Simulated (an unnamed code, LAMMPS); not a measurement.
# Settings and their price: Li+ BF4- in tetrahydrofuran and fluoroethylene carbonate at 300 K (159 atoms)

Density of this cell: 1.31 g/cm³. The cell holds 159 atoms: 41 C, 26 O, 61 H, 23 F, 4 B and 4 Li. Its edges and angles: a = 12.315 Å, b = 12.315 Å, c = 12.315 Å, α = 90.0°, β = 90.0°, γ = 90.0°. 5 tetrahydrofuran, 7 fluoroethylene carbonate, 4 Li+, 4 BF4- placed at random, at 1.31 g/cm³; overlaps pushed apart, then 10 ps at 550 K with stiff harmonic cages for PF6 and BF4 with UFF radii; Joung-Cheatham ions (J. Phys. Chem. B 112, 9020 (2008)); MMFF94 bonds, angles, torsions, charges and radii (Halgren, J. Comput. Chem. 17, 490 (1996)) in harmonic and 12-6 forms; charges of ions scaled by 0.8. Snapshot after 30 ps at 300 K and fixed volume.

Geometry: as built.

Reference run: Kohn-Sham DFT, PBE+D3(BJ), PAW (set soft_2), plane waves (unnamed code), cutoff 420 eV, Γ point, fixed occupations.

```
r.m.s. force component                           : 0.9724 eV/Å
pressure                                         : 2.463 GPa
gap (highest filled to lowest empty level) : 3.901 eV
SCF cycles                                       : 11
time                                             : 21 s on 8 threads of Intel Xeon Platinum 8259CL at 2.50GHz (Skylake/Cascade Lake), shared host
```

Variants, in no order:
A. functional PBEsol+D3(BJ)
B. cutoff 500 eV
C. dispersion off

**Question.** Rank the variants by how far their forces lie from the reference's, least first.

B, C, A.

```csv
variant,"Δ force, r.m.s. (meV/Å)",share of r.m.s. force (%)
B. cutoff 500 eV,4.59,0.472
C. dispersion off,11.1,1.14
A. functional PBEsol+D3(BJ),158,16.3
```

[Logs are printed without paths, hosts, clocks, repeated set-up lines and the standing remarks that a program may print on its own settings, such as how far it seeks lower states.]

[Hosts, paths, dates, database ids (printed as entryN), source tags and the programs' standing remarks are cut or masked in the printed files.]

[The MMFF94 radii named for the starting cell were scaled by 0.96; in molecules described by MMFF94, hydrogen bound to N, O or S took a small fixed 12-6 site in their place.]
